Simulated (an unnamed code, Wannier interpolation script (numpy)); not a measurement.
**Mo: cost and accuracy of the Hall conductivities**

Aim: repeat the whole chain for Mo with tighter settings, and see what each step buys.

Program: the unnamed code. Level of theory: PBE, plane waves, spinors with spin–orbit coupling; Wannier interpolation. Results are calculated unless marked as measured.

Most raw output is cut from this account.

## (1) The starting structure

It takes space group Im-3m (No. 229, cubic). Conventional cell: a = 3.147 Å, b = 3.147 Å, c = 3.147 Å, α = 90.00°, β = 90.00°, γ = 90.00°. Nearest to Mo lie 8 Mo at 2.73 Å.

The cell is taken from the Crystallography Open Database. 

## (2) SCF on spinors, the unnamed code

Without spin–orbit coupling the spin Hall conductivity of a non-magnetic crystal vanishes, so the run uses two-component states. It also sets the energy scale for the windows of the Wannier step. A path through the zone is solved too, as a test for the model.

File input.yaml:

```yaml
crystal:
  lattice:
    - [-1.573415, 1.573415, 1.573415]
    - [1.573415, -1.573415, 1.573415]
    - [1.573415, 1.573415, -1.573415]
  atoms:
    - { symbol: Mo, position: [0.0, 0.0, 0.0] }
kpoints:
  mp_grid: { grid: [8, 8, 8] }
  band_path:
    path:
      - [0.0, 0.0, 0.0]
      - [0.5, -0.5, 0.5]
      - [0.0, 0.0, 0.5]
      - [0.0, 0.0, 0.0]
      - [0.25, 0.25, 0.25]
      - [0.5, -0.5, 0.5]
    npoints: 15
scf:
  occupations: { method: fermi_dirac, width: 0.05 }
  n_extra_bands: 14
  max_iter: 120
hamiltonian:
  xc: pbe
magnetization:
  noncollinear: true
  spin_orbit: true
output:
  write_bands: true
  eigenvalues: true
checkpoint:
  write: ck
```

Started as:

```
> dft run input.yaml --threads 2 --pin off --max-ram 5120MiB --backend cpu --events-out ev --progress --plain --runs-dir out
```

It took 2.3 s on 2 threads of Arm Neoverse V2, shared host; peak memory 0.29 GiB.

Numbers from this step:

```yaml
fermi_energy: 21.07 eV
```

The run, held to time reversal, converged; its Fermi energy lies at 21.07 eV on this program's zero.

## (3) The Wannier set

The dense sums are done on a tight-binding model made from this coarse mesh. The frozen window covers the Fermi energy, where the model has to be best; the outer window reaches high to give the trial orbitals states to project on.

Trial orbitals: Mo 5s, Mo 5p and Mo 4d (18 spinor functions). The windows are counted from the Fermi energy of the run before: outer to 39.9 eV above it, frozen to 2.0 eV.

input.yaml, the sections that differ from step 2:

```yaml
kpoints:
  mp_grid: { grid: [8, 8, 8] }
checkpoint:
  read: ck
output:
  wannier:
    kmesh: [5, 5, 5]
    projections:
      - { species: Mo, l: s, shell: 5 }
      - { species: Mo, l: p, shell: 5 }
      - { species: Mo, l: d, shell: 4 }
    seedname: w
    disentanglement: { window: [13.8, 60.95], frozen_window: [13.8, 23.07] }
# crystal, scf, hamiltonian, magnetization: as in step 2
```

The job ended after 5.5 s (2 threads; peak memory 0.48 GiB).

The run wrote the overlaps, projections and energies for the next step.

## (4) Sums over the zone

The spin Berry curvature peaks sharply where spin–orbit coupling splits states near the Fermi energy, so the sum is repeated on finer meshes, and a temperature smooths the occupation step.

A script picks the subspace from the projections, lowers the spread by a short descent, and takes spin and orbital operators from the orthonormalised projections. Pairs of states closer than 0.02 eV are damped in the spin and orbital sums (the key broadening serves the optics alone). Meshes are rounded to multiples of the Wannier mesh, and the results are averaged over the point group, which imposes its zeros and equalities. The tops of the windows are set anew from the energies on the Wannier mesh. The key l_leaves_out drops the listed p shells from the orbital operator. 

File berry.in:

```
seed = w
model = projections
fermi_energy = 21.07091
temperature = 300
threads = 2
electrons = 6
meshes = 35 35 35  75 75 75  115 115 115
reduce_mesh = true
outer_window = 13.8 57.94
frozen_window = 13.8 23.07
subspace_iterations = 15
spread_steps = 150
start = atomic
l_leaves_out = 2  # p shells of the metals
broadening = 0.1
bands_file = bands.tsv
path = 0 0 0  0.5 -0.5 0.5  -0 0 0.5  0 0 0  0.25 0.25 0.25  0.5 -0.5 0.5
check_window = 1.5
```

Started as:

```
> python berry.py berry.in
```

Wall time 29 s (2 threads); peak memory 0.27 GiB; 53 s of CPU time.

The model misses the run's bands near the Fermi energy by more than 50 meV r.m.s. or 400 meV, so its sums are not taken as properties.

Read from the output:

```
least singular value of the projections            : 0.03232
miss along the path near the Fermi energy, r.m.s.  : 0.05624 eV
miss along the path near the Fermi energy, largest : 0.3175 eV
```

## (5) Self-consistent run, the unnamed code

The chain is run anew with the self-consistent mesh, the Wannier mesh and the top of the frozen window raised together, so their effects aren't told apart.

input.yaml, the sections that differ from step 3:

```yaml
kpoints:
  mp_grid: { grid: [9, 9, 9] }
  band_path:
    path:
      - [0.0, 0.0, 0.0]
      - [0.5, -0.5, 0.5]
      - [0.0, 0.0, 0.5]
      - [0.0, 0.0, 0.0]
      - [0.25, 0.25, 0.25]
      - [0.5, -0.5, 0.5]
    npoints: 15
output:
  write_bands: true
  eigenvalues: true
checkpoint:
  write: ck
# crystal, scf, hamiltonian, magnetization: as in step 3
```

Started as:

```
> dft run input.yaml --threads 2 --pin off --max-ram 5120MiB --backend cpu --events-out ev --progress --plain --runs-dir out
```

The job ended after 2.4 s (2 threads; peak memory 0.3 GiB).

This step gave:

- Fermi energy: 21.16 eV

The run, held to time reversal, converged; its Fermi energy lies at 21.16 eV on this program's zero.

Against the run before, the free energy moves by -36 meV an atom.

## (6) The Wannier set

The Wannier step is made anew for this run.

Trial orbitals: Mo 5s, Mo 5p and Mo 4d (18 spinor functions). The windows are counted from the Fermi energy of the run before: outer to 39.9 eV above it, frozen to 3.0 eV.

input.yaml, the sections that differ from step 5:

```yaml
kpoints:
  mp_grid: { grid: [9, 9, 9] }
checkpoint:
  read: ck
output:
  wannier:
    kmesh: [6, 6, 6]
    projections:
      - { species: Mo, l: s, shell: 5 }
      - { species: Mo, l: p, shell: 5 }
      - { species: Mo, l: d, shell: 4 }
    seedname: w
    disentanglement: { window: [13.8, 61.04], frozen_window: [13.8, 24.16] }
# crystal, scf, hamiltonian, magnetization: as in step 5
```

It took 9.1 s on 2 threads; peak memory 0.64 GiB.

The run wrote the overlaps, projections and energies for the next step.

## (7) Interpolation on dense meshes

The script again builds its own model from the overlaps and sums it.

File berry.in:

```
seed = w
model = projections
fermi_energy = 21.15751
temperature = 300
threads = 2
electrons = 6
meshes = 36 36 36  78 78 78  114 114 114
reduce_mesh = true
outer_window = 13.8 60.29
frozen_window = 13.8 24.16
subspace_iterations = 15
spread_steps = 150
start = atomic
l_leaves_out = 2  # p shells of the metals
broadening = 0.05
bands_file = bands.tsv
path = 0 0 0  0.5 -0.5 0.5  -0 0 0.5  0 0 0  0.25 0.25 0.25  0.5 -0.5 0.5
check_window = 1.5
```

Started as:

```
> python berry.py berry.in
```

It took 35 s on 2 threads; peak memory 0.46 GiB.

Counting electrons on the dense mesh moves the Fermi energy by +48 meV from the typed one; the mesh and smearing of the self-consistent run and the miss of the model all enter. All sums of the script use the moved value.

The model follows the run's bands within 1.5 eV of the Fermi energy to 8.2 meV r.m.s. and 33 meV at worst, inside the 50 and 400 meV that were set as limits.

On the meshes from coarse to fine the spin Hall component z:xy at 300 K reads -264, -264 and -265 (hbar/e) S/cm. The last step changes it by under 1 %, so at the Fermi energy the sum has settled for this model.

## (8) SCF on spinors, the unnamed code

input.yaml, the sections that differ from step 6:

```yaml
kpoints:
  mp_grid: { grid: [12, 12, 12] }
  band_path:
    path:
      - [0.0, 0.0, 0.0]
      - [0.5, -0.5, 0.5]
      - [0.0, 0.0, 0.5]
      - [0.0, 0.0, 0.0]
      - [0.25, 0.25, 0.25]
      - [0.5, -0.5, 0.5]
    npoints: 15
output:
  write_bands: true
  eigenvalues: true
checkpoint:
  write: ck
# crystal, scf, hamiltonian, magnetization: as in step 6
```

Started as:

```
> dft run input.yaml --threads 2 --pin off --max-ram 5120MiB --backend cpu --events-out ev --progress --plain --runs-dir out
```

The job ended after 3.4 s (2 threads; peak memory 0.34 GiB; 6.6 s of CPU time).

Numbers from this step:

```yaml
fermi_energy: 21.14 eV
```

The run, held to time reversal, converged; its Fermi energy lies at 21.14 eV on this program's zero.

Against the run before, the free energy moves by 1.4 meV an atom.

## (9) The Wannier set

Trial orbitals: Mo 5s, Mo 5p and Mo 4d (18 spinor functions). The windows are counted from the Fermi energy of the run before: outer to 39.9 eV above it, frozen to 4.0 eV.

input.yaml, the sections that differ from step 8:

```yaml
kpoints:
  mp_grid: { grid: [12, 12, 12] }
checkpoint:
  read: ck
output:
  wannier:
    kmesh: [8, 8, 8]
    projections:
      - { species: Mo, l: s, shell: 5 }
      - { species: Mo, l: p, shell: 5 }
      - { species: Mo, l: d, shell: 4 }
    seedname: w
    disentanglement: { window: [13.8, 61.03], frozen_window: [13.8, 25.14] }
# crystal, scf, hamiltonian, magnetization: as in step 8
```

The job ended after 18 s (2 threads; peak memory 1.1 GiB).

The run warns that some states missed the solver's threshold; the test on the path below shows whether that reached the model.

The run wrote the overlaps, projections and energies for the next step.

## (10) Sums over the zone

File berry.in:

```
seed = w
model = projections
fermi_energy = 21.14401
temperature = 300
threads = 2
electrons = 6
meshes = 32 32 32  72 72 72  112 112 112
reduce_mesh = true
outer_window = 13.8 60.65
frozen_window = 13.8 25.14
subspace_iterations = 15
spread_steps = 150
start = atomic
broadening = 0.1
bands_file = bands.tsv
path = 0 0 0  0.5 -0.5 0.5  -0 0 0.5  0 0 0  0.25 0.25 0.25  0.5 -0.5 0.5
check_window = 1.5
```

Started as:

```
> python berry.py berry.in
```

The job ended after 39 s (2 threads; peak memory 0.99 GiB; 65 s of CPU time).

Counting electrons on the dense mesh moves the Fermi energy by +64 meV from the typed one; the mesh and smearing of the self-consistent run and the miss of the model all enter. All sums of the script use the moved value.

The model follows the run's bands within 1.5 eV of the Fermi energy to 3.5 meV r.m.s. and 14 meV at worst, inside the 50 and 400 meV that were set as limits.

On the meshes from coarse to fine the spin Hall component z:xy at 300 K reads -259, -265 and -266 (hbar/e) S/cm. The last step changes it by under 1 %, so at the Fermi energy the sum has settled for this model.

## (11) The runs together

```tsv
run	spin Hall conductivity ((hbar/e) S/cm)	miss along the path near the Fermi energy, r.m.s. (eV)	core-minutes
420 eV, SCF 9×9×9, Wannier 6×6×6	-265	0.00815	1.6
420 eV, SCF 12×12×12, Wannier 8×8×8	-266	0.00346	2.0
```

The runs together, line z:xy. Spin Hall conductivity, z:xy against shift of the Fermi energy, zero at the neutral filling; values in (hbar/e) S/cm:

```tsv
shift of the Fermi energy (eV)	420 eV, SCF 9×9×9, Wannier 6×6×6	420 eV, SCF 12×12×12, Wannier 8×8×8
-1.50	-289	-278
-1.40	-341	-346
-1.30	-329	-329
-1.20	-380	-374
-1.10	-419	-418
-1.00	-406	-410
-0.90	-384	-389
-0.80	-365	-371
-0.65	-345	-350
-0.55	-329	-335
-0.45	-310	-315
-0.35	-294	-299
-0.25	-283	-287
-0.15	-275	-278
-0.05	-269	-270
0.00	-265	-266
0.05	-263	-262
0.15	-257	-255
0.25	-248	-243
0.35	-237	-232
0.45	-230	-222
0.55	-224	-214
0.65	-216	-208
0.80	-208	-199
0.90	-206	-189
1.00	-193	-185
1.10	-181	-172
1.20	-185	-167
1.30	-106	-111
1.40	85.9	95.5
1.50	176	199
```

## (12) Results

* spin Hall conductivity z:xy, 420 eV, SCF 9×9×9, Wannier 6×6×6: -265 (hbar/e) S/cm
* spin Hall conductivity z:xy, 420 eV, SCF 12×12×12, Wannier 8×8×8: -266 (hbar/e) S/cm

In words: Runs whose values don't stand are left out. From the first to the last of the runs compared the spin Hall conductivity goes from -265 to -266 (hbar/e) S/cm, at 1.3 times the cost; the last two runs agree within 1 %. The key l_leaves_out is set in some of the runs alone, so the orbital Hall values in their logs rest on different operators. Only the intrinsic part is computed; wherever there are carriers, scattering adds side-jump and skew parts of either sign.

[Logs and program files are shortened in this print: banners, set-up blocks, solver, clock and traceback lines can be left out without a mark of their own.]

[Logs are printed without paths, hosts, clocks, repeated set-up lines and the standing remarks that a program may print on its own settings, such as how far it seeks lower states.]

[Hosts, paths, dates, database ids (printed as entryN), source tags and the programs' standing remarks are cut or masked in the printed files.]

[Where a cell is said to come from a database of computed structures, the database is the Materials Project.]

[Lattice constants of own cells that a recipe calls measured were typed without a cited source.]
